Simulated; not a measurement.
# The vacancy V_Zn in ZnO (P6_3mc) at charge −1, part 2 of 2

One charge state (−1) of a vacancy in ZnO (P6_3mc), run in a cell of 72 host atoms with 1 Zn taken out.

Plane-wave PAW DFT, r2SCAN; relaxation and single points of a defect supercell at fixed charge in a uniform background.

So far: The structure; Relaxation, r2SCAN.

## 3. Levels and charges at this geometry

Level of this step: plane-wave PAW DFT, r2SCAN; single point of a charged defect supercell on the structure relaxed with r2SCAN; PAW set soft_1.

Defect states can disperse in a cell of this size, so the energy is taken again at a 2×2×2 shifted mesh, on the relaxed structure. This run also reports how far each state near the gap is spread, and the spin density at the nuclei.

The sampling is now a 2×2×2 shifted mesh.

Input file qm1_M1.point/input.yaml:

```yaml
crystal:
  checkpoint: "../qm1_M1.relax.run"
  host: checkpoint
total_charge: -1
basis:
  ecutwfc: 500
  xc_grid: 2
hamiltonian:
  xc: r2scan
  pseudopotentials: { kind: paw, paw: { folder: soft_1 } }
kpoints:
  mp_grid: { grid: [2, 2, 2], shift: [0.5, 0.5, 0.5] }
magnetization:
  spin_polarized: true
  initial_magnetization: 1
  spin_locking: { lock_magnetization: hard }
scf:
  occupations: { method: fermi_dirac, width: 0.01 }
  max_iter: 100
output:
  forces: true
  eigenvalues: true
  charged_corrections:
    epsilon: [5.3, 5.3, 5.34]
    static_epsilon: [10.07, 10.07, 10.93]
    defect_position: [0.444444, 0.555556, 0.500209]
  eigenstates: { localisation: true }
  populations: true
  efg: {}
checkpoint:
  read: "../qm1_M1.relax.run"
  write: "../qm1_M1.point.run"
  compress: false
  write_wavefunctions: false
  write_every: 100000
```

Command:

```bash
dft run input.yaml --threads 4 --pin off --max-ram 15073MiB --backend cpu --events-out ev --progress --plain --runs-dir out
```

Numbers of over 12 decimals in the logs are rounded to 6 here.

The program printed:

```text
[...]
crystal.checkpoint: the structure is that of <dir>, a `relax` run, at its step 6: its result, under r2scan at a charge of -1 e; 71 atoms read, 0 with a starting moment; crystal.structure_sha256 for this input is
[...]
Crystal: 71 atoms, lattice volume = 775.998 Å³
Basis set: ecut = 500 eV, 19669 PW (Γ), exchange–correlation on 144×144×150 points (8 copies of the dense FFT grid, shifted against one another)
Bands: 390, of which v1, the nominal top of the filled ones, is band 319 counted from 1 (318 counted from 0)
Symmetry: 1 space group operations
[...]
k-points: 4 of 8 (time reversal used)
[...]
Stability of the state it starts from, as read at its close in the collinear treatment: not read, because the mixer in use, unlike msr1, does not test its closes by its own steps (another_mixer); its run was given moments
Starting moments: Σ|m| = 1 μB on 71 of 71 sites; this step starts from the density that it was given
[...]
SCF iter   1: F=—  HF=-136874.780589 eV  |F-HF|=—  |Δ(HF+E_count)|=         —  Δρ=3.70e-3 (↑6.48e-4 ↓3.70e-3)  dr2=1.33e-1  dr2_τ=1.81e-3  dr2_m=2.58e-2  M=1.000 μB ∫|m|=1.215 μB  β_m=1.20  ethr=2.07e-5  ⟨swp⟩=4.5  Hψ=20832  notcnv=0
[...]
spin=Collinear: Kerker preconditioning applied to the charge; magnetization (m = ρ↑ − ρ↓) channel mixes plain (no charge-response kernel on spin).
SCF iter   2: F=—  HF=-136874.777649 eV  |F-HF|=—  |Δ(HF+E_count)|=   2.94e-3  Δρ=1.50e-3 (↑1.24e-3 ↓1.50e-3)  dr2=9.18e-2  dr2_τ=2.07e-4  dr2_m=4.91e-4  M=1.000 μB ∫|m|=1.210 μB  β_m=1.20  ethr=2.07e-5  ⟨swp⟩=2.0  Hψ=5984  notcnv=0  κ⁻¹=1.0e0(r=1)
[...]
SCF iter  22: F=-136874.776813 eV  HF=-136874.776813 eV  |F-HF|=1.41e-8  |Δ(HF+E_count)|=   4.60e-9  Δρ=6.29e-7 (↑5.73e-7 ↓6.29e-7)  dr2=1.95e-8  dr2_τ=1.02e-10  dr2_m=4.00e-10  M=1.000 μB ∫|m|=1.211 μB  ethr=8.58e-12  ⟨swp⟩=3.0  Hψ=7978  notcnv=0
SCF 1 converged in 22 iterations: F = -136874.776813 eV  dr2 = 1.95e-8
[...]
this state was not tested for a lower state beside it, because the mixer in use, unlike msr1, does not test its closes by its own steps (another_mixer; see scf.mixing.algorithm and scf.lower_state_search)
SCF converged after 22 iterations
Magnetization: 1.0000 μB (319.0000 up, 318.0000 down)
Absolute magnetization: 1.2167 μB (∫|ρ↑−ρ↓|, with the PAW one-centre terms)
[...]
Per-site moments (μB) at R_I (Å): [(0.00202286, 0.790471), (0.00174548, 0.785430), (0.012327, 0.786180), [... 68 left out ...]
Free energy (F): -136874.776813 eV
[...]
Internal energy: -136874.771810 eV  (E = F + TS)
E sigma→0 (E₀):  -136874.774311 eV
Entropy (-TS):   -0.005004 eV (-0.070 meV/atom)
Fermi energy:    8.053092 (↑ 9.124495, ↓ 8.053076) eV
[...]
--- Forces (eV/Å), atoms counted from 1 ---
  atom   1  Zn     0.04725118     0.00216347     0.00397461
  atom   2  Zn     0.00245578     0.00316877    -0.00665434
  [... 6 atoms left out ...]
  atom   9  Zn     0.04313330    -0.01054340    -0.01426067
  [... 1 atom left out ...]
  atom  11  O      0.01469611    -0.05356790     0.02266685
  [... 1 atom left out ...]
  atom  13  Zn    -0.01581822     0.03634459     0.00870010
  [... 19 atoms left out ...]
  atom  33  Zn     0.04587947    -0.01867317     0.10099186
  [... 1 atom left out ...]
  atom  35  O      0.01998698    -0.00803725    -0.00458508
  [... 1 atom left out ...]
  atom  37  Zn    -0.00364778     0.00519742    -0.02180017
  [... 1 atom left out ...]
  atom  39  O     -0.02496017     0.00765637     0.01568387
  atom  40  Zn     0.03154876    -0.02207481    -0.00726305
  [... 1 atom left out ...]
  atom  42  O      0.06542798     0.00426701     0.01893337
  [... 1 atom left out ...]
  atom  44  Zn    -0.04954690     0.00393012     0.00822447
  [... 27 atoms left out ...]
  max |Σ_I F_I| component: 2.23e-2 eV/Å
--- PAW observables at the nuclei: V_zz in 10²¹ V/m², potentials from the cell's mean, atoms counted from 1 ---
  [... 16 lines on atoms farther from the defect left out ...]
  atom   9  Zn V_zz =    -4.191578   η = 0.3728   by run symmetry: allowed
            electrostatic potential = -3946.960227 V   contact ρ = 169868.612831 e/Å³   contact ρ_s (e/Å³): all electrons -0.217863, valence -0.198803
  [... 2 lines on atoms farther from the defect left out ...]
  atom  11  O  V_zz =    -2.489037   η = 0.1305   by run symmetry: allowed
[...]
atom  13  Zn V_zz =    -4.755139   η = 0.6312   by run symmetry: allowed
[...]
atom  33  Zn V_zz =    -4.022009   η = 0.4439   by run symmetry: allowed
[...]
atom  35  O  V_zz =    -2.130428   η = 0.1124   by run symmetry: allowed
[...]
atom  37  Zn V_zz =    -4.591800   η = 0.5800   by run symmetry: allowed
[...]
atom  39  O  V_zz =    -5.762076   η = 0.0770   by run symmetry: allowed
[...]
atom  40  Zn V_zz =    -4.183865   η = 0.3786   by run symmetry: allowed
[...]
atom  42  O  V_zz =    -2.450406   η = 0.1365   by run symmetry: allowed
[...]
atom  44  Zn V_zz =    -4.733580   η = 0.6222   by run symmetry: allowed
[...]
F Makov-Payne    = n/a  (the rows are of the electrons' constant alone; dft place-levels tells what screens the charge)
[...]
--- Band table (eV; the first three rows and the last of 8) ---
[...]
[... further k-points left out ...]
--- Löwdin populations: 71 sites ---
  site symbol       q [e]    m [muB]
     0     Zn     10.5019     0.0009
     1     Zn     10.4995     0.0008
  [... 6 atoms left out ...]
     8     Zn     10.4941     0.0069
  [... 1 atom left out ...]
    10      O      7.2341     0.1404
  [... 1 atom left out ...]
    12     Zn     10.4933     0.0056
  [... 19 atoms left out ...]
    32     Zn     10.4913     0.0080
  [... 1 atom left out ...]
    34      O      7.2267     0.1574
  [... 1 atom left out ...]
    36     Zn     10.4931     0.0051
  [... 1 atom left out ...]
    38      O      7.2736     0.0572
    39     Zn     10.4936     0.0071
  [... 1 atom left out ...]
    41      O      7.2331     0.1433
  [... 1 atom left out ...]
    43     Zn     10.4933     0.0056
  [... 27 atoms left out ...]
  spilling = 0.009485 (of n_electrons = 637.000000)
```

Elapsed: 9.5 min, on 4 threads of Arm Neoverse V2, shared host; peak memory 7.5 GiB.

Under r2SCAN at a 2×2×2 shifted mesh the largest force component on this structure is 0.10 eV/Å, so it isn't at rest in these settings.

From eigenstates.tsv, first k-point; energies on the run's zero. The participation number counts the atoms that a state is spread over, of 71; bands count from 0.

| spin | band | energy (eV) | occupation | participation | largest share on | share |
| --- | --- | --- | --- | --- | --- | --- |
| down | 312 | 7.559 | 1.00 | 41.9 | O42 | 0.09 |
| down | 313 | 7.628 | 1.00 | 44.6 | O39 | 0.06 |
| down | 314 | 7.639 | 1.00 | 48.4 | O39 | 0.06 |
| down | 315 | 7.718 | 1.00 | 40.8 | O35 | 0.07 |
| down | 316 | 7.801 | 1.00 | 21.8 | O11 | 0.15 |
| down | 317 | 7.961 | 1.00 | 9.6 | O39 | 0.29 |
| down | 318 | 8.066 | 0.21 | 12.2 | O35 | 0.23 |
| down | 319 | 10.897 | 0.00 | 69.1 | O20 | 0.02 |
| down | 320 | 11.764 | 0.00 | 57.9 | O62 | 0.03 |
| down | 321 | 11.854 | 0.00 | 56.9 | Zn34 | 0.03 |
| down | 322 | 12.113 | 0.00 | 67.3 | O24 | 0.02 |
| up | 313 | 7.576 | 1.00 | 52.9 | O42 | 0.05 |
| up | 314 | 7.591 | 1.00 | 44.2 | O39 | 0.08 |
| up | 315 | 7.621 | 1.00 | 47.3 | O39 | 0.06 |
| up | 316 | 7.658 | 1.00 | 32.3 | O11 | 0.10 |
| up | 317 | 7.862 | 1.00 | 14.9 | O39 | 0.22 |
| up | 318 | 7.872 | 1.00 | 28.2 | O39 | 0.13 |
| up | 319 | 10.873 | 0.00 | 69.2 | O20 | 0.02 |
| up | 320 | 11.744 | 0.00 | 58.0 | O62 | 0.03 |
| up | 321 | 11.832 | 0.00 | 57.0 | Zn34 | 0.03 |
| up | 322 | 12.095 | 0.00 | 67.3 | O24 | 0.02 |
| up | 323 | 12.700 | 0.00 | 56.1 | O27 | 0.03 |

Löwdin populations of the atoms near the centre, and their excess over far atoms of the same element, which can also hold differences between inequivalent host sites (the log counts sites from 0):

| atom | distance from the centre (Å) | electrons | excess |
| --- | --- | --- | --- |
| O39 | 1.87 | 7.274 | -0.059 |
| O42 | 1.90 | 7.233 | -0.099 |
| O11 | 1.90 | 7.234 | -0.098 |
| O35 | 1.90 | 7.227 | -0.106 |
| Zn13 | 2.98 | 10.493 | -0.005 |
| Zn44 | 2.98 | 10.493 | -0.005 |
| Zn33 | 3.01 | 10.491 | -0.007 |
| Zn37 | 3.01 | 10.493 | -0.005 |

The largest moments in the atoms' spheres: O35 0.13, O42 0.12, O11 0.12, O39 0.05, O50 0.04, O27 0.04 μB.

Contact couplings A = (2/3) μ0 ge μB gN μN ρs / (2S h), for each element's most abundant magnetic isotope:

| atom | isotope | distance from the centre (Å) | contact spin density (e/Å³) | A (MHz) |
| --- | --- | --- | --- | --- |
| O35 | 17O | 1.90 | 0.168 | -15.1 |
| O42 | 17O | 1.90 | 0.156 | -14.0 |
| O11 | 17O | 1.90 | 0.153 | -13.7 |
| Zn69 | 67Zn | 3.07 | -0.330 | -13.7 |
| Zn6 | 67Zn | 3.08 | -0.327 | -13.6 |
| Zn30 | 67Zn | 3.08 | -0.323 | -13.4 |
| Zn61 | 67Zn | 3.07 | -0.320 | -13.3 |
| Zn45 | 67Zn | 3.08 | -0.301 | -12.5 |
| Zn14 | 67Zn | 3.08 | -0.296 | -12.3 |
| Zn33 | 67Zn | 3.01 | -0.241 | -10.0 |

From the caveats of place-levels on the r2SCAN run of this state at a 2×2×2 shifted mesh, each cut to its opening words:

- charge −1 (1 μB): it parts from the run at its places by a charge that spreads by about 2.7 Å along one vector (1.4 Å or more is wide), by its potential at epsilon [5.3, 5.3, [...]
- charge −1 (1 μB): flagged: stability check not made

## 4. What came out

```
charge                                                                 : −1
total moment                                                           : 1.00 μB, locked in the input
energy gained in the first finished relaxation of this state as set up : 1.82 eV, from the randomly displaced start
largest displacement from the ideal sites                              : 0.14 Å
atoms nearest to the centre                                            : O 1.87, O 1.90, O 1.90, O 1.90, Zn 2.98, Zn 2.98, Zn 3.01, Zn 3.01, Zn 3.01, Zn 3.01 Å
correction by place-levels, image charge and alignment (r2SCAN)        : 0.57 eV
states at the filling edge                                             : filled in part
largest moment in an atom's sphere                                     : 0.13 μB on O35; 1 other comes within a tenth of that
```

What this shows: At charge −1 the cell relaxes by 1.82 eV from its start (a figure that depends in part on that start) in its first finished relaxation; after the last one (r2SCAN) atoms stand up to 0.14 Å from the ideal sites. place-levels (r2SCAN) holds charge −1 at 1 μB, and puts (0/−1) at 0.15 eV and (−1/−2) at 0.63 eV above the valence top, with a gap of 1.36 eV. The energy fell by 1.821 eV from the randomly displaced start; against the sites as typed, Zn13 ends farthest off, by 0.14 Å, once the mean shift is taken out. Against a neutral run at the same places, place-levels reads the difference in charge as wide (2.75 Å where it is widest against the cell, wide from 1.41 Å); the carrier so read can be that of either run. Under r2SCAN at a 2×2×2 shifted mesh, some levels at the filling edge are filled in part, under a smearing of 0.01 eV. Limits: r2SCAN makes the gap too small and tends to spread out bound carriers; force components of up to 0.10 eV/Å remain in a run at the final settings.

[Logs are printed without paths, hosts, clocks, repeated set-up lines and the standing remarks that a program may print on its own settings, such as how far it seeks lower states.]

[Hosts, paths, dates, database ids (printed as entryN), source tags and the programs' standing remarks are cut or masked in the printed files.]

[A defect's name tells the site on which it was built; relaxed atoms can leave that site.]

[For some hosts the program warned that the k-mesh of the response run may be too coarse for force constants and the static dielectric constant; such warnings are not shown here.]
